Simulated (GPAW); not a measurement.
**How GaN absorbs and reflects light**

Aim: the dielectric function of GaN, and the optical constants that follow from it. The cell comes from an older database entry, whose edges can differ from later determinations, mostly by under a per cent.

Method: DFT, PBE, plane-wave PAW (GPAW data sets), scalar-relativistic, RPA, optical limit, in GPAW 26.7.0.

The database entry behind the starting cell differs from later determinations by our own check (about 0.3 % short, ideal inner coordinate), so it need not match the best structure at ambient conditions.

## (1) Starting point

It takes space group P6_3mc (No. 186, hexagonal). The conventional cell has a = 3.180 Å, b = 3.180 Å, c = 5.166 Å, α = 90.00°, β = 90.00°, γ = 120.00°. Nearest to Ga lie 4 N at 1.94 to 1.95 Å. Nearest to N lie 4 Ga at 1.94 to 1.95 Å. Farther neighbours and most contacts between anions are not listed.

Coordinates:

```xyz
4
Lattice="3.1800 0.0000 0.0000 -1.5900 2.7540 0.0000 0.0000 0.0000 5.1660" Properties=species:S:1:pos:R:3 pbc="T T T"
Ga    1.5900    0.9180    2.5830
Ga    0.0000    1.8360    0.0000
N     1.5900    0.9180    4.5203
N     0.0000    1.8360    1.9373
```

## (2) Bands for the response

The response needs many more empty bands than the density does.

This step: DFT, PBE, plane-wave PAW (GPAW data sets), scalar-relativistic, bands at fixed density (GPAW 26.7.0).

nscf.py reads:

```python
from ase.dft.bandgap import bandgap
from gpaw import GPAW, FermiDirac

calc = GPAW('gs.gpw').fixed_density(kpts={'size': (12, 12, 7), 'gamma': True}, nbands=41, convergence={'bands': 35},
                                    occupations=FermiDirac(0.001), txt='nscf.txt')
print('gap (eV)', bandgap(calc, output=None)[0])
print('direct gap (eV)', bandgap(calc, direct=True, output=None)[0])
print('top band over the Fermi level (eV)', min(calc.get_eigenvalues(kpt=k)[34] for k in range(len(calc.get_ibz_k_points()))) - calc.get_fermi_level())
calc.write('full.gpw', mode='all')
```

Run with:

```sh
$ OMP_NUM_THREADS=1 python nscf.py
```

Numbers of over 12 decimals in the logs are rounded to 6 here.

The log of the run:

```text
Diagonalizing LCAO Hamiltonian
Converting LCAO to pw mode
convergence criteria:
- Maximum integral of absolute [eigenst]ate change: 4e-08 eV^2 / valence electron
maximum number of iterations: 150

SCF iterations
|iter     |      energy | eigst |  dens |
|iter:   1||             | +3.47 |       |
|iter:   2||             | +1.86 |       |
|iter:   3||             | +0.79 |       |
|iter:   4||             | -0.39 |       |
|iter:   5||             | -1.54 |       |
|iter:   6||             | -2.62 |       |
|iter:   7||             | -3.73 |       |
|iter:   8||             | -4.85 |       |
|iter:   9||             | -5.97 |       |
|iter:  10||             | -6.93 |       |
|iter:  11||             | -7.70c|       |
SCF steps: 11
  __  _  _
 | _ |_)|_||  |
 |__||  | ||/\| - 26.7.0

Versions:
  Python: 3.12.14
  ASE:    3.29.0
  Numpy:  2.5.5
  Scipy:  1.18.1
  Libxc:  7.0.0

Input parameters:
  mode=PW(ecut=550.0),
  convergence={'bands': 35},
  gpts=array([18, 18, 28]),
  kpts=MonkhorstPack(size=(12, 12, 7), gamma=True),
  maxiter=150,
  nbands=41,
  occupations=Occupations(name='fermi-dirac', width=0.001, fixmagmom=False),
  parallel={},
  xc=XC(name='PBE')

--- standard output ---
gap (eV) 2.021317
direct gap (eV) 2.021317
top band over the Fermi level (eV) 29.856967
```

It took 2.1 min on 1 thread of Arm Neoverse V1, shared host; peak memory 0.28 GiB.

Read-outs, printed or worked out from the files:

```
gap on the k-mesh      : 2.021 eV
direct gap on the mesh : 2.021 eV
```

## (3) Dielectric function, RPA

Transitions between filled and empty bands, summed over the zone, give the optical response, so mesh, band count and broadening shape it.

The induced potential is part of this response.

This step: DFT, PBE, plane-wave PAW (GPAW data sets), scalar-relativistic, RPA, optical limit (GPAW 26.7.0).

df.py reads:

```python
from gpaw.response.df import DielectricFunction

df = DielectricFunction('full.gpw', frequencies={'type': 'nonlinear', 'domega0': 0.03, 'omega2': 8},
                        ecut=70,
                        eta=0.12,
                        nbands=35,
                        txt='df.txt')
for direction in ['x', 'z']:
    df.get_dielectric_function(xc='RPA', direction=direction, filename=f'df_{direction}.csv')
```

Run with:

```sh
$ OMP_NUM_THREADS=1 python df.py
```

The log of the run:

```text
Using integrator: PointIntegrator
NonLinearFrequencyDescriptor(from 0.000 to 49.084 eV, 463 points)
Nonperiodic BCs:  [False False False]
Using integrator: PointIntegrator
NonLinearFrequencyDescriptor(from 0.000 to 49.084 eV, 463 points)
Nonperiodic BCs:  [False False False]

Calculating chi0 body with:
    Ground state adapter containing:
    Number of spins: 1
    Number of kpoints: 1008
    Number of irreducible kpoints: 112
    Number of completely occupied states: 8
    Number of partially occupied states: 8

    Linear response parametrization:
    q_c: [0.0, 0.0, 0.0]
    Number of frequency points: 463
    Planewave cutoff: 70.0
    Number of bands: 35
    Number of planewaves: 55
    Broadening (eta): 0.12

Integrating chi0 body.

Symmetries of q_c:
    Direct symmetries (Uq -> q): 6
    Indirect symmetries (TUq -> q): 6
In total 12 allowed symmetries.

112 groups of equivalent kpoints. 88.888889% reduction.

Integral kind: spectral function

Calculating chi0 optical extensions with:
    Ground state adapter containing:
    Number of spins: 1
    Number of kpoints: 1008
    Number of irreducible kpoints: 112
    Number of completely occupied states: 8
    Number of partially occupied states: 8

    Linear response parametrization:
    Number of frequency points: 463
    Planewave cutoff: 70.0
    Number of bands: 35
    Number of planewaves: 55
    Broadening (eta): 0.12
Integrating chi0 head and wings.

Symmetries of q_c:
    Direct symmetries (Uq -> q): 6
    Indirect symmetries (TUq -> q): 6
In total 12 allowed symmetries.

112 groups of equivalent kpoints. 88.888889% reduction.

Integral kind: spectral function wings
```

Run time: 16 s. Hardware: 1 thread; peak memory 0.27 GiB.

Read-outs, printed or worked out from the files:

* electronic dielectric constant ε∞, mean over x, y and z (by symmetry where fewer were run): 5.502
* main peak of Im epsilon, first axis: 8.110 eV

The Im ε has structure finer than the step of the table below, so its rows give means over 0.5 eV, whole bins alone (the curve runs from 0 to 14.0 eV). Peaks (eV: height): E ∥ x 2.66: 1.76, 3.14: 1.93, 4.02: 2.40, 6.39: 6.85, 8.09: 7.37, 11.79: 5.45; E ∥ z 3.94: 2.90, 4.93: 3.76, 5.97: 10.2, 6.76: 8.73, 8.21: 6.94, 9.82: 4.28, 11.79: 7.27.

Values under the direct gap are tails of Lorentzian lines. Table of Im ε by photon energy; means over each step:

```
photon energy (eV)   E ∥ x   E ∥ z
               0.5  0.0177  0.0183
               1.0  0.0420  0.0427
               1.5   0.105  0.0976
               2.0   0.509   0.509
               2.5   0.998   0.932
               3.0    1.35    1.39
               3.5    1.28    1.52
               4.0    2.02    2.34
               4.5    1.49    1.56
               5.0    2.83    3.30
               5.5    3.99    3.77
               6.0    6.03    8.74
               6.5    6.65    7.21
               7.0    6.50    7.26
               7.5    5.99    6.29
               8.0    6.97    6.08
               8.5    5.49    4.60
               9.0    5.35    3.08
               9.5    4.63    3.85
              10.0    3.97    3.76
              10.5    3.84    3.58
              11.0    4.24    5.90
              11.5    4.99    6.45
              12.0    5.05    5.63
              12.5    4.06    3.99
              13.0    3.14    2.29
              13.5    2.46    2.12
```

The Re ε by photon energy:

```
photon energy (eV)   E ∥ x   E ∥ z
               0.0    5.45    5.61
               0.5    5.48    5.65
               1.0    5.60    5.77
               1.5    5.85    6.02
               2.0    6.17    6.58
               2.5    6.81    6.95
               3.0    6.62    6.26
               3.5    6.31    6.76
               4.0    6.29    6.22
               4.5    6.94    6.82
               5.0    6.66    6.94
               5.5    8.29    9.47
               6.0    6.59    6.26
               6.5    4.98    5.14
               7.0    3.96    1.60
               7.5    2.97    1.99
               8.0    2.51    1.65
               8.5    1.10  -0.737
               9.0   0.769    1.27
               9.5   0.503    1.32
              10.0   0.155   0.893
              10.5   0.782    2.52
              11.0    1.11    1.83
              11.5   0.544   0.717
              12.0  -0.879   -2.93
              12.5   -1.61   -2.54
              13.0   -1.94   -2.01
              13.5   -1.58   -1.30
```

The refractive index n and extinction k by photon energy:

```
photon energy (eV)  n, E ∥ x  k, E ∥ x  n, E ∥ z  k, E ∥ z
               0.0      2.33         0      2.37         0
               0.5      2.34   0.00373      2.38   0.00381
               1.0      2.37   0.00867      2.40   0.00872
               1.5      2.42    0.0196      2.45    0.0185
               2.0      2.49     0.156      2.57     0.114
               2.5      2.62     0.174      2.64     0.116
               3.0      2.58     0.237      2.51     0.181
               3.5      2.52     0.222      2.61     0.262
               4.0      2.55     0.457      2.55     0.543
               4.5      2.64     0.228      2.62     0.214
               5.0      2.65     0.600      2.71     0.633
               5.5      2.96     0.667      3.12     0.527
               6.0      2.82      1.17      3.01      1.68
               6.5      2.58      1.30      2.60      1.28
               7.0      2.38      1.30      2.17      1.76
               7.5      2.14      1.28      2.12      1.58
               8.0      2.23      1.57      1.94      1.46
               8.5      1.79      1.45      1.38      1.63
               9.0      1.75      1.51      1.51     0.998
               9.5      1.61      1.44      1.65      1.18
              10.0      1.43      1.38      1.55      1.23
              10.5      1.56      1.28      1.85     0.948
              11.0      1.66      1.28      2.06      1.56
              11.5      1.66      1.49      1.90      1.70
              12.0      1.46      1.74      1.28      2.14
              12.5      1.19      1.74      1.11      1.94
              13.0     0.917      1.67     0.676      1.57
              13.5     0.812      1.50     0.783      1.38
```

The reflectivity at normal incidence has structure finer than the step of the table below, so its rows give means over 0.25 eV, whole bins alone (the curve runs from 0 to 14.0 eV). Peaks (eV: height): E ∥ x 7.267: 29.6, 8.208: 34.0, 13.000: 43.1; E ∥ z 3.893: 22.7, 5.969: 36.4, 6.820: 34.5, 8.330: 36.4, 9.888: 23.8, 12.023: 48.0, 12.833: 53.5.

Table of reflectivity at normal incidence by photon energy; means over each step:

```
photon energy (eV)  E ∥ x (%)  E ∥ z (%)
              0.25       16.0       16.5
              0.50       16.1       16.6
              0.75       16.3       16.8
              1.00       16.5       17.0
              1.25       16.8       17.3
              1.50       17.2       17.7
              1.75       18.0       18.4
              2.00       18.2       19.2
              2.25       18.1       18.5
              2.50       19.9       20.4
              2.75       18.1       20.2
              3.00       19.6       18.8
              3.25       18.1       19.8
              3.50       18.8       20.0
              3.75       20.1       21.1
              4.00       20.0       21.1
              4.25       18.0       19.3
              4.50       20.6       20.4
              4.75       23.2       24.7
              5.00       22.6       23.9
              5.25       23.2       23.1
              5.50       26.5       27.6
              5.75       27.6       32.6
              6.00       28.9       36.0
              6.25       28.1       30.1
              6.50       29.1       29.4
              6.75       28.4       33.6
              7.00       27.9       33.3
              7.25       29.1       27.8
              7.50       26.2       30.3
              7.75       28.5       29.8
              8.00       31.2       28.8
              8.25       32.6       34.9
              8.50       28.0       33.6
              8.75       28.5       24.1
              9.00       29.2       17.5
              9.25       29.0       19.1
              9.50       27.8       21.2
              9.75       27.3       21.5
             10.00       26.2       22.2
             10.25       22.7       17.4
             10.50       23.4       18.0
             10.75       22.3       22.7
             11.00       23.9       29.6
             11.25       25.8       30.2
             11.50       28.4       32.8
             11.75       31.8       39.4
             12.00       35.6       46.6
             12.25       37.5       43.2
             12.50       38.9       46.4
             12.75       40.3       52.6
             13.00       42.2       48.5
             13.25       41.4       43.4
             13.50       40.9       39.6
             13.75       39.9       41.3
```

The loss function −Im 1/ε at q → 0 has structure finer than the step of the table below, so its rows give means over 0.5 eV, whole bins alone (the curve runs from 0 to 14.0 eV). Peaks (eV: height): E ∥ x 10.10: 0.272; E ∥ z 8.77: 0.339, 10.17: 0.271.

Values under the direct gap are tails of Lorentzian lines. The loss function −Im 1/ε at q → 0 by energy loss; means over each step:

```
energy loss (eV)    E ∥ x    E ∥ z
             0.5   5.9e-4   5.7e-4
             1.0  0.00133  0.00128
             1.5  0.00301  0.00265
             2.0   0.0136   0.0125
             2.5   0.0237   0.0186
             3.0   0.0338   0.0337
             3.5   0.0325   0.0341
             4.0   0.0483   0.0490
             4.5   0.0304   0.0323
             5.0   0.0491   0.0509
             5.5   0.0497   0.0379
             6.0   0.0751   0.0756
             6.5   0.0955   0.0985
             7.0    0.114    0.131
             7.5    0.132    0.144
             8.0    0.129    0.157
             8.5    0.176    0.226
             9.0    0.183    0.283
             9.5    0.215    0.222
            10.0    0.250    0.243
            10.5    0.248    0.194
            11.0    0.221    0.149
            11.5    0.197    0.153
            12.0    0.191    0.152
            12.5    0.214    0.176
            13.0    0.241    0.241
            13.5    0.290    0.322
```

At chosen wavelengths:

```
wavelength (nm)   n x    k x  R (%) x   1/α x   n z    k z  R (%) z   1/α z
           1550  2.35  0.006     16.3   19 µm  2.39  0.007     16.8   19 µm
           1064  2.38  0.011     16.7  7.7 µm  2.42  0.011     17.2  7.7 µm
            800  2.43  0.022     17.4  2.9 µm  2.46  0.020     17.8  3.1 µm
            633  2.51  0.130     18.6  386 nm  2.56  0.087     19.3  577 nm
            405  2.59  0.319     20.2  101 nm  2.57  0.189     19.6  170 nm
            308  2.53  0.474     20.2   52 nm  2.52  0.521     20.3   47 nm
            248  2.65  0.601     22.5   33 nm  2.71  0.634     23.5   31 nm
```

Below the direct gap, k and the depth come from the tails of the Lorentzian lines, not from transitions.

Rows near the edge hang on the gap, which this functional as a rule makes too small, and phonon-assisted absorption is left out.

At 1064 nm the birefringence n(z) − n(x) is +0.036: the crystal is uniaxial positive at this level.

## (4) Outcome

- electronic dielectric constant ε∞, mean over x, y and z (by symmetry where fewer were run) (RPA): 5.50
- main peak of Im epsilon, first axis: 8.11 eV

What this shows: At this level (PBE, RPA) GaN has a mean ε∞ = 5.50 and n = 2.35 at 1550 nm (E ∥ x), and Im ε peaks at 8.1 eV (E ∥ x). On the mesh the gap is 2.02 eV and the least direct gap 2.02 eV. Local fields change the static value along x from 5.71 to 5.45 (-5 %). Distinct maxima of Im ε, read by a parabola through the highest points, lie at 6.02 eV (6.6), 6.41 eV (6.9), 7.21 eV (6.8) and 8.11 eV (7.4) for E ∥ x. The static values by axis are 5.45 (x), 5.61 (z). At 1064 nm the birefringence n(z) − n(x) is +0.036: the crystal is uniaxial positive at this level. Excitons and phonon-assisted transitions are missing; PBE gaps are as a rule too small, which pulls the onset down and ε∞ up. The sum runs over mesh points, so small or evenly spaced maxima can still be ripples of the mesh.

[Machine, clock and banner lines and Python warnings are left out of the logs.]

[Logs are printed without paths, hosts, clocks, repeated set-up lines and the standing remarks that a program may print on its own settings, such as how far it seeks lower states.]

[Hosts, paths, dates, database ids (printed as entryN), source tags and the programs' standing remarks are cut or masked in the printed files.]
